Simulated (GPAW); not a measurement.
## How little is enough? Convergence of the optics of AlP

Aim: the k-mesh of the sum at mesh points that the static response and the spectrum of AlP need.

Calculated with GPAW 26.7.0; DFT, PBE, plane-wave PAW (GPAW data sets), scalar-relativistic, RPA, optical limit.

Most raw output is cut from this account.

The database entry behind the starting cell differs from later determinations by our own check (0.1 to 0.3 % short, probably kX units), so it need not match the best structure at ambient conditions.

## (1) The structure

Symmetry: F-43m, No. 216, cubic system. The conventional cell has a = 5.451 Å, b = 5.451 Å, c = 5.451 Å, α = 90.00°, β = 90.00°, γ = 90.00°. Nearest to P lie 4 Al at 2.36 Å. Nearest to Al lie 4 P at 2.36 Å. Farther neighbours are not listed.

## (2) Ground state

First the ground state: is it a metal or has it a gap?

Contents of gs.py:

```python
from ase import Atoms
from ase.dft.bandgap import bandgap
from gpaw import GPAW, PW, FermiDirac

atoms = Atoms(['P', 'Al'],
              cell=[[0.000000000000, 2.725500000000, 2.725500000000],
                    [2.725500000000, 0.000000000000, 2.725500000000],
                    [2.725500000000, 2.725500000000, 0.000000000000]],
              scaled_positions=[[0.750000000000, 0.750000000000, 0.750000000000],
                                [0.000000000000, 0.000000000000, 0.000000000000]],
              pbc=[True, True, True])
atoms.calc = GPAW(mode=PW(550), xc='PBE', kpts={'size': (8, 8, 8), 'gamma': True},
                  occupations=FermiDirac(0.05), maxiter=150, txt='gs.txt')
print('energy (eV)', atoms.get_potential_energy())
print('Fermi level (eV)', atoms.calc.get_fermi_level())
print('valence electrons', atoms.calc.get_number_of_electrons())
print('gap (eV)', bandgap(atoms.calc, output=None)[0])
print('direct gap (eV)', bandgap(atoms.calc, direct=True, output=None)[0])
atoms.calc.write('gs.gpw')
```

Run with:

```
OMP_NUM_THREADS=1 python gs.py
```

Run time: 6.9 s. Hardware: 1 thread of Arm Neoverse V1, shared host; peak memory 0.14 GiB.

There is a gap, 1.57 eV on this mesh (points off the mesh can give less), so no carriers' term is needed.

## (3) Bands for the response

The response needs many more empty bands than the density does.

Contents of nscf.py:

```python
from ase.dft.bandgap import bandgap
from gpaw import GPAW, FermiDirac

calc = GPAW('gs.gpw').fixed_density(kpts={'size': (13, 13, 13), 'gamma': True}, nbands=34, convergence={'bands': 28},
                                    occupations=FermiDirac(0.001), txt='nscf.txt')
print('gap (eV)', bandgap(calc, output=None)[0])
print('direct gap (eV)', bandgap(calc, direct=True, output=None)[0])
print('top band over the Fermi level (eV)', min(calc.get_eigenvalues(kpt=k)[27] for k in range(len(calc.get_ibz_k_points()))) - calc.get_fermi_level())
calc.write('full.gpw', mode='all')
```

Run with:

```
OMP_NUM_THREADS=1 python nscf.py
```

The job ended after 68 s (1 thread; peak memory 0.21 GiB).

## (4) Dielectric function, RPA

Local fields let the induced charge screen the field inside the cell, which as a rule lowers ε, most along directions where the density is uneven.

Contents of df.py:

```python
from gpaw.response.df import DielectricFunction

df = DielectricFunction('full.gpw', frequencies={'type': 'nonlinear', 'domega0': 0.03, 'omega2': 8},
                        ecut=70,
                        eta=0.12,
                        nbands=28,
                        txt='df.txt')
for direction in ['x']:
    df.get_dielectric_function(xc='RPA', direction=direction, filename=f'df_{direction}.csv')
```

Run with:

```
OMP_NUM_THREADS=1 python df.py
```

Elapsed: 8.1 s, on 1 thread; peak memory 0.27 GiB.

Values under the direct gap are tails of Lorentzian lines. Table of Im ε, E ∥ x by photon energy; read off at these points:

```
photon energy (eV)  Im ε, E ∥ x
              0.00            0
              0.50       0.0317
              1.00       0.0681
              1.50        0.116
              2.00        0.190
              2.50        0.326
              3.00        0.668
              3.50         2.77
              4.00         12.2
              4.50         21.2
              4.61         23.5
              5.00         15.1
              5.50         12.1
              6.00         7.74
              6.50         6.90
              7.00         5.07
              7.50         4.52
              8.00         2.85
              8.50         3.06
              9.00         2.56
              9.50         1.96
             10.00         1.69
             10.50         1.37
             11.00         1.45
             11.50        0.771
             12.00        0.821
             12.50        0.603
             13.00        0.687
             13.50        0.429
```

The Im ε, E ∥ x has its highest peak at 4.61 eV. 

## (5) K-mesh of the sum at mesh points

A plain sum over mesh points converges slowly, because sharp features of the joint density of states are sampled at few places.

df.py is that of step 4.

Each run of this series follows a band step on its own mesh, and only the first axis is run.

```
k-mesh of the sum at mesh points  electronic dielectric constant ε∞, mean over x, y and z (by symmetry where fewer were run)  against the last (%)  curve against the last (%)     time  memory (GiB)
                           5×5×5                                                                                       9.028                +21.07                        51.6     12 s          0.26
                           6×6×6                                                                                       8.245                +10.56                        37.7     18 s          0.26
                           8×8×8                                                                                       7.655                 +2.66                        23.9     29 s          0.27
                           9×9×9                                                                                       7.554                 +1.31                        18.0     34 s          0.27
                        11×11×11                                                                                       7.481                 +0.32                        12.7     53 s          0.27
                        13×13×13                                                                                       7.463                 +0.08                         8.0     76 s          0.27
                        15×15×15                                                                                       7.458                 +0.02                         8.2  1.8 min          0.28
                        18×18×18                                                                                       7.457                 +0.00                         0.0  2.8 min          0.29
```

The curve's departure is the area between Im ε of a run and of the last, over the area under the last, as far as both reach. Times are for 1 thread of Arm Neoverse V1, shared host, the bands' step included.

The Im ε has structure finer than the step of the table below, so its rows give means over 0.25 eV, whole bins alone (the curve runs from 0 to 14.0 eV). Peaks (eV: height): 5×5×5 3.850: 24.2, 4.561: 40.5, 5.615: 13.2; 11×11×11 4.516: 21.4, 5.665: 15.2; 18×18×18 4.700: 23.1.

The runs together. The Im ε by photon energy; means over each step:

```
photon energy (eV)   5×5×5  11×11×11  18×18×18
              0.25  0.0234    0.0157    0.0155
              0.50  0.0477    0.0320    0.0316
              0.75  0.0742    0.0495    0.0488
              1.00   0.104    0.0690    0.0680
              1.25   0.140    0.0913    0.0900
              1.50   0.184     0.118     0.116
              1.75   0.240     0.151     0.148
              2.00   0.317     0.194     0.190
              2.25   0.428     0.252     0.245
              2.50   0.601     0.335     0.324
              2.75   0.915     0.469     0.445
              3.00    1.64     0.715     0.656
              3.25    4.35      1.37      1.13
              3.50    10.9      3.41      2.66
              3.75    21.5      7.38      6.72
              4.00    19.3      11.2      11.7
              4.25    17.0      17.4      17.4
              4.50    32.6      20.2      20.9
              4.75    28.0      17.0      21.4
              5.00    9.00      16.0      13.7
              5.25    5.52      13.0      11.4
              5.50    10.5      12.3      11.7
              5.75    9.36      13.4      11.1
              6.00    4.83      8.05      9.77
              6.25    4.83      6.78      7.27
              6.50    3.00      6.87      6.45
              6.75    2.61      4.80      6.09
              7.00    2.64      4.54      5.26
              7.25    3.45      4.49      4.49
              7.50    4.15      4.63      3.92
              7.75    3.60      4.17      3.89
              8.00    5.30      4.16      3.34
              8.25    5.69      2.92      2.95
              8.50    5.48      2.57      2.58
              8.75    5.55      2.08      2.60
              9.00    3.97      2.24      2.66
              9.25    2.74      2.47      2.19
              9.50    1.99      2.11      1.98
              9.75   0.783      1.38      1.74
             10.00   0.598      1.65      1.59
             10.25   0.464      1.96      1.66
             10.50   0.759      1.62      1.55
             10.75    1.40      1.16      1.35
             11.00    2.45      1.08      1.10
             11.25    1.10      1.10     0.993
             11.50   0.626     0.874     0.974
             11.75   0.631     0.860     0.843
             12.00   0.444     0.901     0.809
             12.25   0.539     0.719     0.728
             12.50   0.656     0.699     0.664
             12.75   0.721     0.628     0.618
             13.00   0.492     0.505     0.560
             13.25   0.446     0.483     0.589
             13.50   0.476     0.436     0.531
             13.75   0.492     0.420     0.423
```

From 11×11×11 on, the result stays within 1 % of the last run, at 32 % of its time. The curve still moves by 8 % between the last two runs.

## (6) Outcome

```json
{"k-mesh of the sum at mesh points": "11×11×11 (7.481, 53 s)"}
```

Settings that hold the static response within 1 %: k-mesh of the sum at mesh points: 11×11×11. The cheapest run is off by 21.1 %. The other settings weren't varied here. Convergence concerns the numerics only. Excitons and phonon-assisted transitions are missing; PBE gaps are as a rule too small, which pulls the onset down and ε∞ up. The sum runs over mesh points, so small or evenly spaced maxima can still be ripples of the mesh.

[Machine, clock and banner lines and Python warnings are left out of the logs.]

[Logs are printed without paths, hosts, clocks, repeated set-up lines and the standing remarks that a program may print on its own settings, such as how far it seeks lower states.]

[Hosts, paths, dates, database ids (printed as entryN), source tags and the programs' standing remarks are cut or masked in the printed files.]
